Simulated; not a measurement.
Records of electronic-structure calculations.

```
Lattice dynamics of AgI (Fm-3m)
1.0
     0.00000    2.94983    2.94983
     2.94983    0.00000    2.94983
     2.94983    2.94983    0.00000
Ag I
1 1
Direct
  0.00000 0.00000 0.00000
  0.50000 0.50000 0.50000
# method: DFT LDA, scalar-relativistic, plane waves, PAW; PAW set soft_1
# program: unnamed code
# settings of one run: cutoff 420 eV, 12×12×12 k-mesh, 4×4×4 q-mesh, Gaussian occupations, smearing width 0.01 eV, PAW set soft 1
# cost: 6 runs, 11 min in all on 4 threads of Arm Neoverse V1, shared host (the runs of this entry)
# notes: The program’s warnings: vibrations at or below zero. Spin-orbit coupling is left out, which can matter for the heavy elements here. The PAW files were made for PBE and serve the other functionals too. These are harmonic frequencies at zero temperature: anharmonic shifts, linewidths and thermal expansion are left out.
# space group after relaxation (within 0.01 Å): Fm-3m
# volume per atom: 25.7 Å³
# gap on the k-mesh: 0.159 eV
# highest optical mode at the zone centre (no LO-TO term): 74.4 cm⁻¹
# lowest optical zone-centre mode: 74.4 cm⁻¹
# lowest mode on the q mesh (acoustic modes at Γ apart): -26.0 cm⁻¹
# highest frequency on the path or at a solved wavevector: 119 cm⁻¹
# imaginary modes on the 4×4×4 q mesh: yes
```

[Logs are printed without paths, hosts, clocks, repeated set-up lines and the standing remarks that a program may print on its own settings, such as how far it seeks lower states.]

[Hosts, paths, dates, database ids (printed as entryN), source tags and the programs' standing remarks are cut or masked in the printed files.]
